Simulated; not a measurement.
# The substitutional impurity Sn_Ga in GaP (F-43m) at charge −1

How does the lattice of GaP (F-43m) respond to Sn_Ga at charge −1, and which states lie at the filling edge? The model is a cell of 54 host atoms with 1 Ga taken out and 1 Sn put in.

Method: plane-wave PAW DFT, r2SCAN and HSE06; relaxation and single points of a defect supercell at fixed charge in a uniform background.

**1. Starting point**

The cell holds 54 atoms: 26 Ga, 27 P and 1 Sn. Cell: a = 11.565 Å, b = 11.565 Å, c = 11.565 Å, α = 60.0°, β = 60.0°, γ = 60.0°. It derives from GaP (space group F-43m). Nearest the centre at fractional (0.667, 0.333, 0.667): Sn47 at 0.00 Å, P24 at 2.36 Å, P40 at 2.36 Å, P28 at 2.36 Å, P22 at 2.36 Å, Ga41 at 3.85 Å, Ga11 at 3.85 Å, Ga5 at 3.85 Å. The cell carries charge −1.

Structure file:

```xyz
54
Lattice="0.0000 8.1774 8.1774 8.1774 0.0000 8.1774 8.1774 8.1774 0.0000" Properties=species:S:1:pos:R:3 pbc="T T T"
Ga    0.0000    0.0000    0.0000
P     4.0887    4.0887    4.0887
Ga    2.7258    2.7258    0.0000
P     6.8145    6.8145    4.0887
Ga    5.4517    5.4517    0.0000
P     9.5404    9.5404    4.0887
Ga    2.7258    0.0000    2.7258
P     6.8145    4.0887    6.8145
Ga    5.4516    2.7258    2.7258
P     9.5403    6.8145    6.8145
Ga    8.1774    5.4517    2.7258
P    12.2662    9.5404    6.8145
Ga    5.4517    0.0000    5.4517
P     9.5404    4.0887    9.5404
Ga    8.1774    2.7258    5.4517
P    12.2662    6.8145    9.5404
Ga   10.9033    5.4517    5.4517
P    14.9920    9.5404    9.5404
Ga    0.0000    2.7258    2.7258
P     4.0887    6.8145    6.8145
Ga    2.7258    5.4516    2.7258
P     6.8145    9.5403    6.8145
Ga    5.4517    8.1774    2.7258
P     9.5404   12.2662    6.8145
Ga    2.7258    2.7258    5.4516
P     6.8145    6.8145    9.5403
Ga    5.4516    5.4516    5.4516
P     9.5403    9.5403    9.5403
Ga    8.1774    8.1774    5.4516
P    12.2662   12.2662    9.5403
Ga    5.4517    2.7258    8.1774
P     9.5404    6.8145   12.2662
Ga    8.1774    5.4516    8.1774
P    12.2662    9.5403   12.2662
Ga   10.9033    8.1774    8.1774
P    14.9920   12.2662   12.2662
Ga    0.0000    5.4517    5.4517
P     4.0887    9.5404    9.5404
Ga    2.7258    8.1774    5.4517
P     6.8145   12.2662    9.5404
Ga    5.4517   10.9033    5.4517
P     9.5404   14.9920    9.5404
Ga    2.7258    5.4517    8.1774
P     6.8145    9.5404   12.2662
Ga    5.4516    8.1774    8.1774
P     9.5403   12.2662   12.2662
Sn    8.1774   10.9033    8.1774
P    12.2662   14.9920   12.2662
Ga    5.4517    5.4517   10.9033
P     9.5404    9.5404   14.9920
Ga    8.1774    8.1774   10.9033
P    12.2662   12.2662   14.9920
Ga   10.9033   10.9033   10.9033
P    14.9920   14.9920   14.9920
```

Known beforehand: the electronic dielectric constant, 10.68, and the static one, 12.72, computed on the host (DFPT, PBEsol).

The cell's shortest repeat is 11.6 Å.

**2. Relaxation, r2SCAN**

Each atom starts 0.05 Å or so off its site in a random direction: a symmetric start keeps its symmetry, and would miss off-centre moves and Jahn–Teller distortions. Forces are taken on a 2×2×2 shifted mesh. The cell holds 1 electron more than the neutral one, with a uniform background that keeps it neutral on the whole.

qm1.relax/input.yaml reads:

```yaml
crystal:
  lattice:
    - [0.0, 2.7258125, 2.7258125]
    - [2.7258125, 0.0, 2.7258125]
    - [2.7258125, 2.7258125, 0.0]
  atoms:
    - { symbol: Ga, position: [0.0, 0.0, 0.0] }
    - { symbol: P, position: [0.75, 0.75, 0.75] }
  supercell: [3, 3, 3]
  defects: [{ substitution: { at: 46, symbol: Sn } }]
total_charge: -1
basis:
  ecutwfc: 500
  xc_grid: 2
hamiltonian:
  xc: r2scan
  pseudopotentials: { kind: paw, paw: { folder: soft_1 } }
kpoints:
  mp_grid: { grid: [2, 2, 2], shift: [0.5, 0.5, 0.5] }
scf:
  occupations: { method: fixed }
  max_iter: 100
output:
  forces: true
  charged_corrections:
    epsilon: 10.68
    static_epsilon: 12.72
    defect_position: [0.666667, 0.333333, 0.666667]
relax:
  f_tol: 0.02
  max_steps: 60
  random_displacement: { amplitude: 0.05, seed: 2584 }
checkpoint:
  write: "../qm1.relax.run"
  compress: false
  write_wavefunctions: true
  write_every: 100000
```

Launch:

```sh
$ dft run input.yaml --threads 32 --pin off --max-ram 84787MiB --backend cuda --events-out ev --progress --plain --runs-dir out --max-vram 78GiB
```

Numbers of over 12 decimals in the logs are rounded to 6 here.

Log:

```text
[... repeated set-up lines and file paths are left out, and long positions are rounded to six places ...]
Engine: dft, aarch64-unknown-linux-gnu
Pseudopotentials: kind: paw
Pseudopotential: Ga, paw, valence charge 13, recommended cutoff 500 eV (meta_gga), soft_1/Ga.paw
Pseudopotential: P, paw, valence charge 5, recommended cutoff 500 eV (meta_gga), soft_1/P.paw
Pseudopotential: Sn, paw, valence charge 14, recommended cutoff 500 eV (meta_gga), soft_1/Sn.paw
Functional definition: r2SCAN
  parameter k0 = 0.174
  parameter k1 = 0.065
  parameter a1 = 4.9479
  exchange = r2scan_x(k0 = k0, k1 = k1, a1 = a1)
  correlation = r2scan_c
[...]
Crystal: 54 atoms, lattice volume = 1093.658 Å³
Basis set: ecut = 500 eV, 27725 PW (Γ), exchange–correlation on 180×180×180 points (8 copies of the dense FFT grid, shifted against one another)
Bands: 298, of which v1, the nominal top of the filled ones, is band 244 counted from 1 (243 counted from 0)
Symmetry: 1 space group operations
k-points: 4 of 8 (time reversal used)
Non-local potential: Ga, projectors of the file, l = 0: 2, l = 1: 2, l = 2: 3, l = 3: 1
Non-local potential: P, projectors of the file, l = 0: 2, l = 1: 2, l = 2: 1
Non-local potential: Sn, projectors of the file, l = 0: 2, l = 1: 2, l = 2: 2, l = 3: 1
PAW form: soft (Blöchl's): semilocal exchange-correlation on the pseudo side does not see the compensation charge
PAW frozen core: Ga, regenerated for the run's functional (the file was generated under x = pbe(κ = 0.804, μ = 0.219515), c = pbe(β = 0.066725))
PAW frozen core: P, regenerated for the run's functional (the file was generated under x = pbe(κ = 0.804, μ = 0.219515), c = pbe(β = 0.066725))
PAW frozen core: Sn, regenerated for the run's functional (the file was generated under x = pbe(κ = 0.804, μ = 0.219515), c = pbe(β = 0.066725))
PAW one-centre angular grid: Ga, 590 points (default); XC on 160 Gauss nodes
PAW one-centre angular grid: P, 302 points (default); XC on 160 Gauss nodes
PAW one-centre angular grid: Sn, 590 points (default); XC on 160 Gauss nodes
Initial density: superposition of atomic densities (chi_scale 0.1, normalization cell, long waves kept (reshape's long-wave potential 0.05 eV rms))
Initial wavefunctions: pseudopotential atomic-orbital guess
[...]
Functional: x = r2scan, c = r2scan; τ floored in thin density (d = 2e-4 eV/Å³)
SCF iter   1: F=—  HF=-125098.545309 eV  |Δ(HF+E_count)|=         —  Δρ=4.54e-2  dr2=1.90e1  dr2_τ=4.95e-1  Hψ=4237
preconditioner: auto → Resta (q_TF=auto, 2.385 Å⁻¹)  ε∞=3.9  [insulator: Δε(μ)=0.060 eV  Ē_g=14.495 eV  n_scr=258 (ndim 8)  ℏωp=24.8 eV  f_vac=0.000  ε∞_Penn≈3.9]
SCF iter   2: F=—  HF=-125098.172870 eV  |Δ(HF+E_count)|=   3.72e-1  Δρ=2.76e-2  dr2=5.62e0  dr2_τ=3.23e-2  Hψ=1718
[...]
SCF iter   8: F=-125098.873342 eV  HF=-125098.873343 eV  |Δ(HF+E_count)|=   7.62e-6  Δρ=2.54e-5  dr2=5.38e-6  dr2_τ=1.29e-7  Hψ=4531
SCF 1 converged in 8 iterations: F = -125098.873342 eV  dr2 = 5.38e-6
  greatest PAW one-centre occupation: 0.993 electrons in one spin orbital (limit 2), on the Ga atom at site 34 (counted from 0), in its partial waves of l = 2
relax step   1: F+E_penalty+E_count = -125098.87334166 eV  Δ(F+E_penalty+E_count) = +0.000e0 eV  max|allowed force component| = 2.377e0 eV/Å  Δτ_max = 0.0000 Å  (8 SCF iters, dr2 threshold 1.00e-5 eV, accepted)
[... the SCF cycles and remarks between the steps are left out from here to the last step ...]
relax step   2: F+E_penalty+E_count = -125100.30849635 eV  Δ(F+E_penalty+E_count) = -1.435e0 eV  max|allowed force component| = 5.050e-1 eV/Å  Δτ_max = 0.1960 Å  (6 SCF iters, dr2 threshold 1.00e-4 eV, accepted)
relax step   3: F+E_penalty+E_count = -125100.42066388 eV  Δ(F+E_penalty+E_count) = -1.122e-1 eV  max|allowed force component| = 4.658e-1 eV/Å  Δτ_max = 0.2000 Å  (6 SCF iters, dr2 threshold 1.59e-5 eV, accepted)
relax step   4: F+E_penalty+E_count = -125100.44451733 eV  Δ(F+E_penalty+E_count) = -2.385e-2 eV  max|allowed force component| = 1.594e-1 eV/Å  Δτ_max = 0.1786 Å  (7 SCF iters, dr2 threshold 1.36e-5 eV, accepted)
relax step   5: F+E_penalty+E_count = -125100.45761424 eV  Δ(F+E_penalty+E_count) = -1.310e-2 eV  max|allowed force component| = 1.976e-2 eV/Å  Δτ_max = 0.0675 Å  (6 SCF iters, dr2 threshold 2.98e-6 eV, accepted)
[...]
iter 1 solved again at ethr=3.22e-10 eV; its pass at ethr=3.10e-3 eV (dr2=1.57e-6 eV) is discarded
[...]
SCF iter   4: F=-125100.457615 eV  HF=-125100.457615 eV  |Δ(HF+E_count)|=   1.37e-7  Δρ=7.97e-7  dr2=2.85e-8  dr2_τ=3.34e-10  Hψ=4456
SCF 6 converged in 4 iterations: F = -125100.457615 eV  dr2 = 2.85e-8
[...]
relax step   6: F+E_penalty+E_count = -125100.45761539 eV  Δ(F+E_penalty+E_count) = -1.150e-6 eV  max|allowed force component| = 1.982e-2 eV/Å  Δτ_max = 0.0000 Å  (4 SCF iters, accepted)
[...]
NSCF: frozen V_eff on 4 k-points
the band table was solved once a step of the walk had ended and its energy, with any forces and stress, was formed, with the checks that follow a solve (5862 applications of the Hamiltonian). They found nothing against the state; [...]
[...]
iter 1 solved again at ethr=5.87e-12 eV; its pass at ethr=3.10e-3 eV (dr2=2.86e-8 eV) is discarded
SCF iter   1: F=—  HF=-125100.457615 eV  |Δ(HF+E_count)|=         —  Δρ=7.98e-7  dr2=2.85e-8  dr2_τ=3.34e-10  Hψ=4284
[...]
SCF iter   2: F=-125100.457615 eV  HF=-125100.457615 eV  |Δ(HF+E_count)|=   2.72e-9  Δρ=3.75e-7  dr2=2.46e-9  dr2_τ=4.90e-11  Hψ=3280
SCF 7 converged in 2 iterations: F = -125100.457615 eV  dr2 = 2.46e-9
[...]
NSCF: frozen V_eff on 4 k-points
the band table was solved once a step of the walk had ended and its energy, with any forces and stress, was formed, with the checks that follow a solve (4328 applications of the Hamiltonian). They found nothing against the state; [...]
SCF converged after 2 iterations
Free energy (F): -125100.457615 eV
Harris-Foulkes:  -125100.457615 eV  (|F-HF|=8.59e-10)
Internal energy: -125100.457615 eV  (E = F + TS)
E sigma→0 (E₀):  -125100.457615 eV
Fermi energy:    8.916749 eV
--- Per-component energies (eV) ---
  E_band       = -1833.577950
  E_kinetic    = 4936.094973
  E_local      = -44797.766926  (includes V_loc(G=0)·N_el)
  E_nonlocal   = -1356.236394
  E_hartree    = 27063.544068
  E_xc         = -3463.969758
  E_vxc        = -3368.480265  (∫ρ·V_xc dr)
  E_paw        = -71861.475351  (= ΣΔE_a)
  E_vpaw       = -11536.859459  (= ΣTr[D̂ρ^β])
  E_aug_tail   = 0.000896  (compensation charges beyond the density's cutoff)
  E_vtau       = 162.581607  (kinetic-family band-sum trace: ∫τ·v_τ [+ j·A + Jᵃ·Aᵃ] dr)
  E_ewald      = -35601.952005
  E_core_change = -18.697118  (= ΣΔE_core)
  E_smearing   = -0.000000  (= −TS)
  E_closure    = -0.000000  (closes the sum)
  E_deformation_potential = -13.589265  (in the stress; not in F)
  Σ components = -125100.457615   (vs F -125100.457615, Δ=0.00e0)
--- Forces (eV/Å), atoms counted from 1 ---
  atom   1  Ga    -0.00300949    -0.00380800    -0.00098228
  atom   2  P     -0.00216495    -0.01431731     0.00122422
  [... 2 atoms left out ...]
  atom   5  Ga     0.00345447    -0.01277334     0.01235596
  [... 1 atom left out ...]
  [... 48 more lines of this table ...]
  max |Σ_I F_I| component: 7.25e-4 eV/Å
--- Charged-cell corrections in eV (Makov–Payne, q = -1.000 e, ε = 12.720) ---
  F (periodic)     = -125100.457615  (uncorrected; the corrections below are reported, never added to it)
  E_corr1          = +0.158677  (monopole, q²α_M/2εL)
  F Makov-Payne    = -125100.298939  (F + E_corr1; no measured alignment; for a localised charge, not one spread in a band: unchecked)
  no potential alignment in this run, which stands beside a crystal: run the host's input off dft write-host-input, and read the two finished runs by dft place-levels (neither reads a slab, a wire or a sheet, whose cell leaves a vacuum)
--- Band table (eV) ---
  k-point 0: bands = ["-14.7956", "-14.7955", "-14.7899", "-14.7275", "-14.7273", "-8.0911", "-8.0910", "-8.0908", "-8.0887", "-8.0885", [... rest cut ...]
  k-point 1: bands = ["-14.7956", "-14.7955", "-14.7899", "-14.7275", "-14.7273", "-8.1016", "-8.0951", "-8.0939", "-8.0906", "-8.0898", [... rest cut ...]
--- Relaxed structure (6 steps of the walk, 6 accepted, 0 SCFs on fresh bases) ---
  F+E_penalty+E_count = -125100.45761539 eV   max|allowed force component| = 1.982e-2 eV/Å
  atoms:
    - { symbol: Ga, position: [-0.001184, -0.000675, 0.000815] }
    - { symbol: P, position: [0.249421, 0.249920, 0.251396] }
    [... 2 atoms left out ...]
    - { symbol: Ga, position: [0.002486, -0.005604, 0.668012] }
    [... 1 atom left out ...]
  [... 48 more lines of this table ...]
```

It took 11 s on 1 × NVIDIA GB200 with 32 threads of Arm Neoverse V2, shared host; peak memory 3.1 GiB; 40 s of CPU time.

The steps of the relaxation:

```csv
step,energy less that of the first step (eV),largest force component (eV/Å)
1,0.0000,2.3770
2,-1.4352,0.5050
3,-1.5473,0.4658
4,-1.5712,0.1594
5,-1.5843,0.0198
6,-1.5843,0.0198
```

The atoms that moved most (Å, from the sites as typed, ahead of the random displacement, the mean shift of all atoms taken out):

```csv
atom,dx,dy,dz,length
P40,-0.151,0.098,0.100,0.206
P24,0.099,0.098,-0.151,0.205
P28,0.097,-0.147,0.098,0.201
Sn47,0.078,0.083,0.079,0.139
Ga9,-0.041,-0.019,0.034,0.056
Ga5,-0.042,0.033,-0.016,0.056
Ga37,-0.015,0.033,-0.042,0.056
Ga25,0.032,-0.018,-0.041,0.055
```

The largest force component ends at 0.0198 eV/Å, within the tolerance of 0.02 eV/Å. The energy fell by 1.58 eV, counted from the randomly displaced start.

Neighbours of Sn47 at the end:

```csv
atom,distance (Å)
P40,2.519
P24,2.520
P28,2.521
P22,2.546
Ga43,3.778
Ga11,3.779
Ga53,3.780
Ga5,3.907
Ga37,3.908
Ga9,3.910
Ga25,3.910
Ga35,3.912
Ga51,3.912
Ga41,3.964
Ga29,3.966
Ga45,3.966
```

**3. Single point on the relaxed structure**

This run also reports how far each state near the gap is spread.

qm1.semi/input.yaml reads:

```yaml
crystal:
  checkpoint: "../qm1.relax.run"
  host: checkpoint
total_charge: -1
basis:
  ecutwfc: 500
  xc_grid: 2
hamiltonian:
  xc: r2scan
  pseudopotentials: { kind: paw, paw: { folder: soft_1 } }
kpoints:
  mp_grid: { grid: [2, 2, 2], shift: [0.5, 0.5, 0.5] }
scf:
  occupations: { method: fixed }
  max_iter: 100
output:
  forces: true
  charged_corrections:
    epsilon: 10.68
    static_epsilon: 12.72
    defect_position: [0.666667, 0.333333, 0.666667]
  eigenvalues: true
  eigenstates: { localisation: true }
checkpoint:
  read: "../qm1.relax.run"
  write: "../qm1.semi.run"
  compress: false
  write_wavefunctions: false
  write_every: 100000
```

Log:

```text
[...]
crystal.checkpoint: the structure is that of <dir>, a `relax` run, at its step 6: its result, under r2scan at a charge of -1 e; 54 atoms read, 0 with a starting moment; crystal.structure_sha256 for this input is
[...]
device memory: the entry about to start is reckoned to put 14.6 GiB on a device that reports 158.0 GiB free (of which the cap on the GPU budget leaves the run 78.0 GiB)
GPU FFT provider: cuFFT
GPU libraries: cuBLAS 13.8.1, cuFFT 12.4.0, cuSOLVER 12.3.2
GPU matrix products: emulated (plane waves: as basis.precision tells), large ones in fixed point in workspaces of 1.00 GiB
Crystal: 54 atoms, lattice volume = 1093.658 Å³
Basis set: ecut = 500 eV, 27725 PW (Γ), exchange–correlation on 180×180×180 points (8 copies of the dense FFT grid, shifted against one another)
Bands: 298, of which v1, the nominal top of the filled ones, is band 244 counted from 1 (243 counted from 0)
Symmetry: 1 space group operations
[...]
k-points: 4 of 8 (time reversal used)
[...]
GPU buffer pool allocated for 729000 grid points (all kernels)
GPU transforms: local potential and band sums: pruned to the plane-wave sphere, on 90×90×90
[...]
SCF iter   1: F=—  HF=-125100.457615 eV  |Δ(HF+E_count)|=         —  Δρ=3.74e-7  dr2=2.46e-9  dr2_τ=4.91e-11  Hψ=2935
[...]
SCF iter   2: F=-125100.457615 eV  HF=-125100.457615 eV  |Δ(HF+E_count)|=  7.57e-10  Δρ=2.49e-7  dr2=1.05e-9  dr2_τ=7.27e-12  Hψ=2184
SCF 1 converged in 2 iterations: F = -125100.457615 eV  dr2 = 1.05e-9
[...]
SCF converged after 2 iterations
Free energy (F): -125100.457615 eV
[...]
Internal energy: -125100.457615 eV  (E = F + TS)
E sigma→0 (E₀):  -125100.457615 eV
Fermi energy:    8.916749 eV
[...]
--- Forces (eV/Å), atoms counted from 1 ---
  atom   1  Ga    -0.00300945    -0.00380878    -0.00098245
  atom   2  P     -0.00216450    -0.01431740     0.00122498
  [... 4 atoms left out ...]
  [... 48 more lines of this table ...]
  max |Σ_I F_I| component: 7.30e-4 eV/Å
--- Charged-cell corrections in eV (Makov–Payne, q = -1.000 e, ε = 10.680 of the electrons, 12.720 with the ions) ---
[...]
E_corr1          = +0.188986  (monopole, q²α_M/2εL)
  F Makov-Payne    = n/a  (the rows are of the electrons' constant alone; dft place-levels tells what screens the charge)
[...]
--- Band table (eV) ---
[...]
```

It took 3.2 s on 1 × NVIDIA GB200 with 32 threads; peak memory 2.1 GiB; 28 s of CPU time.

[end of part 1 of 2]

[Logs are printed without paths, hosts, clocks, repeated set-up lines and the standing remarks that a program may print on its own settings, such as how far it seeks lower states.]

[Hosts, paths, dates, database ids (printed as entryN), source tags and the programs' standing remarks are cut or masked in the printed files.]

[A defect's name tells the site on which it was built; relaxed atoms can leave that site.]

[For some hosts the program warned that the k-mesh of the response run may be too coarse for force constants and the static dielectric constant; such warnings are not shown here.]
